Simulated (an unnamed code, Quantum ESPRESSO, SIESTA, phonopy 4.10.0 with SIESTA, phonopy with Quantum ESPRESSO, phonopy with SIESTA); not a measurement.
# AlN (Fm-3m): converging finite-displacement phonons, part 2 of 3

Aim: how the phonons of AlN (Fm-3m) from displaced cells move with one setting, and at what cost.

Quantum ESPRESSO 7.5; DFT LDA, plane waves, GBRV ultrasoft pseudopotentials (first level; the others are named where they enter).

So far, highest frequency (cm⁻¹): step 5 (force constants by phonopy, Quantum ESPRESSO LDA (own cell)) 762; step 8 (force constants by phonopy, basis SZ) 795.

**9. Side by side: Quantum ESPRESSO LDA GBRV ultrasoft 45 (own cell) and SIESTA LDA SZ**

Modes are matched by rank at each shared wavevector, so modes of unlike symmetry can be paired where their order differs.

Numbers from this step:

| Item | Value |
| --- | --- |
| root-mean-square difference | 66.01 cm⁻¹ |
| largest difference | 156.4 cm⁻¹ |
| root-mean-square difference on the path | 63.7 cm⁻¹ |
| largest difference on the path | 156.4 cm⁻¹ |

The 12 of 15 modes that differ most. Frequencies side by side:

| q (reciprocal lattice) | mode | Quantum ESPRESSO LDA GBRV ultrasoft 45 (own cell) (cm⁻¹) | SIESTA LDA SZ (cm⁻¹) |
| --- | --- | --- | --- |
| 0 0 0 | 4 | 476.7 | 525.5 |
| 0 0 0 | 5 | 476.7 | 525.5 |
| 0 0 0 | 6 | 476.7 | 525.5 |
| -0.5 0 0 | 1 | 310.2 | 382 |
| -0.5 0 0 | 2 | 310.2 | 382 |
| -0.5 0 0 | 5 | 685.9 | 777.6 |
| -0.5 -0.5 0 | 1 | 332.6 | 376 |
| -0.5 -0.5 0 | 2 | 332.6 | 376 |
| -0.5 -0.5 0 | 3 | 475.8 | 632.2 |
| -0.5 -0.5 0 | 4 | 579.6 | 637.9 |
| -0.5 -0.5 0 | 5 | 579.6 | 637.9 |
| -0.5 -0.5 0 | 6 | 728.9 | 767 |

Lines: Quantum ESPRESSO LDA GBRV ultrasoft 45 (own cell). Phonon branches along the path, in cm⁻¹:

| point | branch 1 | branch 2 | branch 3 | branch 4 | branch 5 | branch 6 |
| --- | --- | --- | --- | --- | --- | --- |
| Γ | 0 | 0 | 0 | 477 | 477 | 477 |
| halfway | 288 | 288 | 406 | 532 | 532 | 597 |
| X | 333 | 333 | 476 | 580 | 580 | 729 |
| halfway | 327 | 379 | 476 | 568 | 599 | 718 |
| U | 312 | 471 | 473 | 536 | 641 | 688 |
| K | 312 | 471 | 473 | 536 | 641 | 688 |
| halfway | 203 | 341 | 451 | 504 | 551 | 644 |
| Γ | 0 | 0 | 0 | 477 | 477 | 477 |
| halfway | 209 | 209 | 473 | 473 | 480 | 639 |
| L | 310 | 310 | 459 | 459 | 686 | 762 |
| halfway | 314 | 384 | 500 | 558 | 610 | 722 |
| W | 395 | 446 | 446 | 565 | 657 | 657 |
| halfway | 364 | 378 | 474 | 573 | 603 | 708 |
| X | 333 | 333 | 476 | 580 | 580 | 729 |

The same for SIESTA LDA SZ:

```csv
point,branch 1,branch 2,branch 3,branch 4,branch 5,branch 6
Γ,0,0,0,526,526,526
X,376,376,632,638,638,767
U,378,541,582,598,687,729
K,378,541,582,598,687,729
Γ,0,0,0,526,526,526
L,382,382,490,490,778,794
W,466,548,548,598,703,703
X,376,376,632,638,638,767
```

The first set of phonon branches as a text plot (rows in cm⁻¹):

```
    779 |
    746 |                                      *******
    713 |          ******                     *       *      ****
    679 |         *      *******             *   ****  *** **
    646 |       **       ****   *           *  **       ****
    613 |              **    *   *         *         ***    **
    580 |     **  ******      **  *       *   *           *******
    547 |    * ***      **  ****** *         *       *****
    514 |   ***           **    * ***   **            ***
    481 |****     ************     *************   ***   *  *****
    447 |       **       *  *******             ****     ***
    414 |      *        *     *            *           **   *
    381 |              *       *  *                  **  ******
    348 |     *    ****         *         *         *  **     ***
    315 |    *  ***   ******                     ******
    282 |      *            **   * *           **
    249 |   * *               *   *      *   **
    215 |    *                 **   *       *
    182 |   *                    * *    *  *
    149 |  *                      *       *
    116 |  *                       ****  *
     83 | *                         *   *
     50 | *                          **
     17 |*                             *
         Γ           X   K             Γ         L        W     X
```

Differences on the mesh leave out the acoustic modes at Γ and count each listed wavevector once.

The largest difference on the solved modes is 156.4 cm⁻¹, 21 % of the first level's highest frequency, between 476 and 632 cm⁻¹ as paired by rank.

**10. Displaced cells, basis SZP**

Strictly confined atomic orbitals (SZP) keep the basis small; forces then carry an error of the basis and a ripple from the real-space grid.

This step: DFT LDA, numerical atomic orbitals (SZP), PseudoDojo norm-conserving pseudopotentials converted to PSML (SIESTA 5.4.2).

The input, forces.py:

```python
import os
import numpy as np
from ase.io import read, write
from ase.units import Rydberg
from ase.calculators.siesta import Siesta
from ase.calculators.siesta.parameters import Species
from glob import glob

def calculator(label):
    return Siesta(label='siesta', directory=label, command='mpirun -n 2 siesta < PREFIX.fdf > PREFIX.out', xc='PW92', basis_set='SZP',
                  energy_shift=0.005 * Rydberg, mesh_cutoff=800 * Rydberg, spin='non-polarized', pseudo_path=os.path.abspath('pseudo'), symlink_pseudos=True,
                  species=[Species(symbol=e, basis_set='SZP', pseudopotential=e + '.psml') for e in ['Al', 'N']],
                  fdf_arguments={'kgrid.MonkhorstPack': ['4 0 0 0.0', '0 4 0 0.0', '0 0 4 0.0'], 'SCF.DM.Tolerance': 1e-6, 'MaxSCFIterations': 200, 'SCF.MustConverge': True,
                                 'ElectronicTemperature': '0.01 eV', 'SCF.Mixer.Weight': 0.2, 'SCF.Mixer.History': 8, 'Diag.ParallelOverK': True,
                                 'Grid.CellSampling': ['0.5 0.5 0.0', '0.5 0.0 0.5', '0.0 0.5 0.5']})

forces = []
for name in sorted(glob('POSCAR-*')):
    atoms = read(name, format='vasp')
    atoms.calc = calculator(name.replace('POSCAR', 'disp'))
    forces.append(atoms.get_forces())
    print(name, 'energy', round(atoms.get_potential_energy(), 6), 'eV  largest force', round(float(abs(forces[-1]).max()), 5), 'eV/A', flush=True)
np.save('forces.npy', np.array(forces))
```

The input, POSCAR:

```
Al N 
 1.0000000000000000
    -2.0087847999999990    0.0000000000000000    2.0087847999999990
     0.0000000000000000    2.0087847999999986    2.0087847999999995
    -2.0087847999999990    2.0087847999999986    0.0000000000000000
 Al  N  
   1   1
Direct
  0.4999999999999999  0.5000000000000000  0.5000000000000001
 -0.0000000000000000  0.0000000000000000  0.0000000000000000
```

The input, displace.py:

```python
import phonopy
from phonopy.interface.calculator import read_crystal_structure, write_supercells_with_displacements

cell, info = read_crystal_structure('POSCAR', interface_mode='vasp')
ph = phonopy.Phonopy(cell, supercell_matrix=[2, 2, 2], primitive_matrix='P')
ph.generate_displacements(distance=0.02)
write_supercells_with_displacements('vasp', ph.supercell, ph.supercells_with_displacements)
ph.save('phonopy_disp.yaml')
print(len(ph.supercells_with_displacements), 'displaced supercells of', len(ph.supercell), 'atoms')
```

Started as:

```bash
> python displace.py
> python forces.py
```

Output:

```text
POSCAR-001 energy -2789.059946 eV  largest force 0.298 eV/A
POSCAR-002 energy -2789.060548 eV  largest force 0.25524 eV/A
```

The largest force components lie between 0.26 and 0.30 eV/Å.

**11. From forces to phonons, basis SZP**

The input, phonons.py:

```python
import numpy as np
import phonopy

ph = phonopy.load('phonopy_disp.yaml', produce_fc=False, is_nac=False)
f = np.load('forces.npy')
ph.forces = f - f.mean(axis=1, keepdims=True)
ph.produce_force_constants()
ph.symmetrize_force_constants()
ph.run_mesh([2, 2, 2], is_gamma_center=True)
for q, w, x in zip(ph.mesh.qpoints, ph.mesh.weights, ph.mesh.frequencies):
    print('q', np.round(q, 4), 'weight', w, 'THz', np.round(x, 3))
ph.run_mesh([15, 15, 15], is_gamma_center=True)
ph.run_thermal_properties(temperatures=[100, 300], cutoff_frequency=0.05)
for t, F, S, C in zip(*ph.thermal_properties.thermal_properties):
    print(f'T {t:.0f} K  F {F:.3f} kJ/mol  S {S:.3f} J/K/mol  Cv {C:.3f} J/K/mol')
```

Started as:

```bash
> python phonons.py
```

Output:

```text
q [0. 0. 0.] weight 1 THz [ 0.     0.     0.    15.305 15.305 15.305]
q [-0.5  0.   0. ] weight 4 THz [10.323 10.323 14.397 14.397 21.821 23.017]
q [-0.5 -0.5  0. ] weight 3 THz [10.508 10.508 15.734 18.254 18.254 22.343]
T 100 K  F 18.306 kJ/mol  S 1.231 J/K/mol  Cv 4.093 J/K/mol
T 300 K  F 16.498 kJ/mol  S 18.802 J/K/mol  Cv 30.923 J/K/mol
```

The highest mode goes from 762 cm⁻¹ in the first run to 768 cm⁻¹ in the same cell.

**12. Side by side: Quantum ESPRESSO LDA GBRV ultrasoft 45 (own cell) and SIESTA LDA SZP**

Modes are paired by rank here, not by symmetry.

Worked out from the results:

| Property | Result |
| --- | --- |
| root-mean-square difference | 30.04 cm⁻¹ |
| largest difference | 49.02 cm⁻¹ |
| root-mean-square difference on the path | 27.3 cm⁻¹ |
| largest difference on the path | 49 cm⁻¹ |

The 12 of 15 modes that differ most. Frequencies side by side:

```
q (reciprocal lattice)  mode  Quantum ESPRESSO LDA GBRV ultrasoft 45 (own cell) (cm⁻¹)  SIESTA LDA SZP (cm⁻¹)
                 0 0 0     4                                                     476.7                  510.5
                 0 0 0     5                                                     476.7                  510.5
                 0 0 0     6                                                     476.7                  510.5
              -0.5 0 0     1                                                     310.2                  344.3
              -0.5 0 0     2                                                     310.2                  344.3
              -0.5 0 0     3                                                     458.6                  480.2
              -0.5 0 0     4                                                     458.6                  480.2
              -0.5 0 0     5                                                     685.9                  727.9
           -0.5 -0.5 0     1                                                     332.6                  350.5
           -0.5 -0.5 0     3                                                     475.8                  524.8
           -0.5 -0.5 0     4                                                     579.6                  608.9
           -0.5 -0.5 0     5                                                     579.6                  608.9
```

Lines: Quantum ESPRESSO LDA GBRV ultrasoft 45 (own cell). Phonon branches along the path, in cm⁻¹:

```csv
point,branch 1,branch 2,branch 3,branch 4,branch 5,branch 6
Γ,0,0,0,477,477,477
halfway,288,288,406,532,532,597
X,333,333,476,580,580,729
halfway,327,379,476,568,599,718
U,312,471,473,536,641,688
K,312,471,473,536,641,688
halfway,203,341,451,504,551,644
Γ,0,0,0,477,477,477
halfway,209,209,473,473,480,639
L,310,310,459,459,686,762
halfway,314,384,500,558,610,722
W,395,446,446,565,657,657
halfway,364,378,474,573,603,708
X,333,333,476,580,580,729
```

The same for SIESTA LDA SZP:

```
point  branch 1  branch 2  branch 3  branch 4  branch 5  branch 6
    Γ         0         0         0       510       510       510
    X       350       350       525       609       609       745
    U       340       501       514       562       661       706
    K       340       501       514       562       661       706
    Γ         0         0         0       510       510       510
    L       344       344       480       480       728       768
    W       428       481       481       582       678       678
    X       350       350       525       609       609       745
```

The first set of phonon branches as a text plot (rows in cm⁻¹):

```
    752 |                                       *****
    720 |          ******                     **     **       ***
    688 |         *      *  ***              *   ***   **   **
    656 |        *        ***  **               *   *    ***
    624 |       *       **   *   *          *  *     ****   **
    592 |      *    ****      *   *        *  *               ***
    560 |     *  ***   **   *****         *           *  ******
    528 |    ****        ***   * ***     *   *       * **
    496 | ****              *   *  **** *           ***  *
    464 |**      ************************************      ******
    432 |       *            *                         *****
    400 |      *        *     *            *          *   ****
    368 |     *        *       *  *                  *   *   **
    336 |        ********       *         *        **  **      **
    304 |    *  *        ****    * *            *******
    272 |     **             *           *    **
    240 |   *                 **  *          *
    208 |    *                  *   *       *
    176 |  **                    * *    *  *
    144 |                         *       *
    112 |  *                       ****  *
     80 | *                         *   *
     48 | *                          **
     16 |*                             *
         Γ           X   K             Γ         L        W     X
```

Differences on the mesh leave out the acoustic modes at Γ and count each listed wavevector once.

The largest difference on the solved modes is 49.0 cm⁻¹, 6.4 % of the first level's highest frequency, between 476 and 525 cm⁻¹ as paired by rank.

**13. Displaced cells, basis DZ**

Strictly confined atomic orbitals (DZ) keep the basis small; forces then carry an error of the basis and a ripple from the real-space grid.

This step: DFT LDA, numerical atomic orbitals (DZ), PseudoDojo norm-conserving pseudopotentials converted to PSML (SIESTA 5.4.2).

Changes to forces.py since step 10:

```diff
@@ -9,5 +9,5 @@
 def calculator(label):
-    return Siesta(label='siesta', directory=label, command='mpirun -n 2 siesta < PREFIX.fdf > PREFIX.out', xc='PW92', basis_set='SZP',
+    return Siesta(label='siesta', directory=label, command='mpirun -n 2 siesta < PREFIX.fdf > PREFIX.out', xc='PW92', basis_set='DZ',
                   energy_shift=0.005 * Rydberg, mesh_cutoff=800 * Rydberg, spin='non-polarized', pseudo_path=os.path.abspath('pseudo'), symlink_pseudos=True,
-                  species=[Species(symbol=e, basis_set='SZP', pseudopotential=e + '.psml') for e in ['Al', 'N']],
+                  species=[Species(symbol=e, basis_set='DZ', pseudopotential=e + '.psml') for e in ['Al', 'N']],
                   fdf_arguments={'kgrid.MonkhorstPack': ['4 0 0 0.0', '0 4 0 0.0', '0 0 4 0.0'], 'SCF.DM.Tolerance': 1e-6, 'MaxSCFIterations': 200, 'SCF.MustConverge': True,
```

POSCAR is that of step 10.

displace.py is that of step 10.

Started as:

```bash
> python displace.py
> python forces.py
```

Output:

```text
POSCAR-001 energy -2786.324622 eV  largest force 0.35646 eV/A
POSCAR-002 energy -2786.325569 eV  largest force 0.28879 eV/A
```

The largest force components lie between 0.29 and 0.36 eV/Å.

**14. Force constants by phonopy, basis DZ**

phonons.py is that of step 11.

Started as:

```bash
> python phonons.py
```

Output:

```text
q [0. 0. 0.] weight 1 THz [-0.     0.     0.    17.085 17.085 17.085]
q [-0.5  0.   0. ] weight 4 THz [11.037 11.037 15.709 15.709 22.924 24.028]
q [-0.5 -0.5  0. ] weight 3 THz [11.115 11.115 18.015 19.954 19.954 23.752]
T 100 K  F 19.695 kJ/mol  S 0.983 J/K/mol  Cv 3.324 J/K/mol
T 300 K  F 18.137 kJ/mol  S 16.645 J/K/mol  Cv 28.941 J/K/mol
```

The highest mode goes from 762 cm⁻¹ in the first run to 802 cm⁻¹ in the same cell.

**15. Side by side: Quantum ESPRESSO LDA GBRV ultrasoft 45 (own cell) and SIESTA LDA DZ**

Modes are paired by rank here, not by symmetry.

Numbers from this step:

| Item | Value |
| --- | --- |
| root-mean-square difference | 75.94 cm⁻¹ |
| largest difference | 125.1 cm⁻¹ |
| root-mean-square difference on the path | 70 cm⁻¹ |
| largest difference on the path | 125.1 cm⁻¹ |

The 12 of 15 modes that differ most. Frequencies side by side:

```
q (reciprocal lattice)  mode  Quantum ESPRESSO LDA GBRV ultrasoft 45 (own cell) (cm⁻¹)  SIESTA LDA DZ (cm⁻¹)
                 0 0 0     4                                                     476.7                 569.9
                 0 0 0     5                                                     476.7                 569.9
                 0 0 0     6                                                     476.7                 569.9
              -0.5 0 0     1                                                     310.2                 368.2
              -0.5 0 0     2                                                     310.2                 368.2
              -0.5 0 0     3                                                     458.6                   524
              -0.5 0 0     4                                                     458.6                   524
              -0.5 0 0     5                                                     685.9                 764.7
           -0.5 -0.5 0     3                                                     475.8                 600.9
           -0.5 -0.5 0     4                                                     579.6                 665.6
           -0.5 -0.5 0     5                                                     579.6                 665.6
           -0.5 -0.5 0     6                                                     728.9                 792.3
```

Lines: Quantum ESPRESSO LDA GBRV ultrasoft 45 (own cell). The phonon branches at the labelled points (cm⁻¹):

```
  point  branch 1  branch 2  branch 3  branch 4  branch 5  branch 6
      Γ         0         0         0       477       477       477
halfway       288       288       406       532       532       597
      X       333       333       476       580       580       729
halfway       327       379       476       568       599       718
      U       312       471       473       536       641       688
      K       312       471       473       536       641       688
halfway       203       341       451       504       551       644
      Γ         0         0         0       477       477       477
halfway       209       209       473       473       480       639
      L       310       310       459       459       686       762
halfway       314       384       500       558       610       722
      W       395       446       446       565       657       657
halfway       364       378       474       573       603       708
      X       333       333       476       580       580       729
```

The same for SIESTA LDA DZ:

| point | branch 1 | branch 2 | branch 3 | branch 4 | branch 5 | branch 6 |
| --- | --- | --- | --- | --- | --- | --- |
| Γ | 0 | 0 | 0 | 570 | 570 | 570 |
| X | 371 | 371 | 601 | 666 | 666 | 792 |
| U | 367 | 530 | 563 | 613 | 709 | 759 |
| K | 367 | 530 | 563 | 613 | 709 | 759 |
| Γ | 0 | 0 | 0 | 570 | 570 | 570 |
| L | 368 | 368 | 524 | 524 | 765 | 802 |
| W | 466 | 518 | 518 | 620 | 733 | 733 |
| X | 371 | 371 | 601 | 666 | 666 | 792 |

The first set of phonon branches as a text plot (rows in cm⁻¹):

```
    785 |
    751 |                                       *****
    718 |          ******                     **     **       ***
    685 |         *      *  ***              *   ***   ***  **
    651 |        *        ***  **           *   *   *    ***
    618 |       *       **   *   *         *   *     ****   **
    584 |      *   *****      **  *           *              ****
    551 |    ** ***     **  *****  *      *  *       ********
    518 |   ****          **    *** *   **             **
    484 |****      *******  **     ************    ****  *   ****
    451 |       ***      ***********           *****     ****
    417 |      *        *     *            *           **   *
    384 |              *       *  *                   *   ****
    351 |     *       *         *         *          *  **    ***
    317 |    *  ************                     *******        *
    284 |      *            **   * *           **
    250 |   * *               *   *      *   **
    217 |    *                 **   *       *
    184 |   *                    * *    *  *
    150 |  *                      *       *
    117 |  *                       ****  *
     83 | *                         *   *
     50 | *                          **
     17 |*                             *
         Γ           X   K             Γ         L        W     X
```

Differences on the mesh leave out the acoustic modes at Γ and count each listed wavevector once.

The largest difference on the solved modes is 125.1 cm⁻¹, 16 % of the first level's highest frequency, between 476 and 601 cm⁻¹ as paired by rank.

**16. Forces on displaced supercells, basis DZP**

Strictly confined atomic orbitals (DZP) keep the basis small; forces then carry an error of the basis and a ripple from the real-space grid.

This step: DFT LDA, numerical atomic orbitals (DZP), PseudoDojo norm-conserving pseudopotentials converted to PSML (SIESTA 5.4.2).

Changes to forces.py since step 13:

```diff
@@ -9,5 +9,5 @@
 def calculator(label):
-    return Siesta(label='siesta', directory=label, command='mpirun -n 2 siesta < PREFIX.fdf > PREFIX.out', xc='PW92', basis_set='DZ',
+    return Siesta(label='siesta', directory=label, command='mpirun -n 2 siesta < PREFIX.fdf > PREFIX.out', xc='PW92', basis_set='DZP',
                   energy_shift=0.005 * Rydberg, mesh_cutoff=800 * Rydberg, spin='non-polarized', pseudo_path=os.path.abspath('pseudo'), symlink_pseudos=True,
-                  species=[Species(symbol=e, basis_set='DZ', pseudopotential=e + '.psml') for e in ['Al', 'N']],
+                  species=[Species(symbol=e, basis_set='DZP', pseudopotential=e + '.psml') for e in ['Al', 'N']],
                   fdf_arguments={'kgrid.MonkhorstPack': ['4 0 0 0.0', '0 4 0 0.0', '0 0 4 0.0'], 'SCF.DM.Tolerance': 1e-6, 'MaxSCFIterations': 200, 'SCF.MustConverge': True,
```

POSCAR is that of step 13.

displace.py is that of step 13.

Started as:

```bash
> python displace.py
> python forces.py
```

Output:

```text
POSCAR-001 energy -2791.732216 eV  largest force 0.25803 eV/A
POSCAR-002 energy -2791.732386 eV  largest force 0.24573 eV/A
```

The largest force components lie between 0.25 and 0.26 eV/Å.

(Continued in part 3 of 3.)

[Host names and launcher messages were left out of these logs when they were recorded.]

[Logs are printed without paths, hosts, clocks, repeated set-up lines and the standing remarks that a program may print on its own settings, such as how far it seeks lower states.]

[Hosts, paths, dates, database ids (printed as entryN), source tags and the programs' standing remarks are cut or masked in the printed files.]
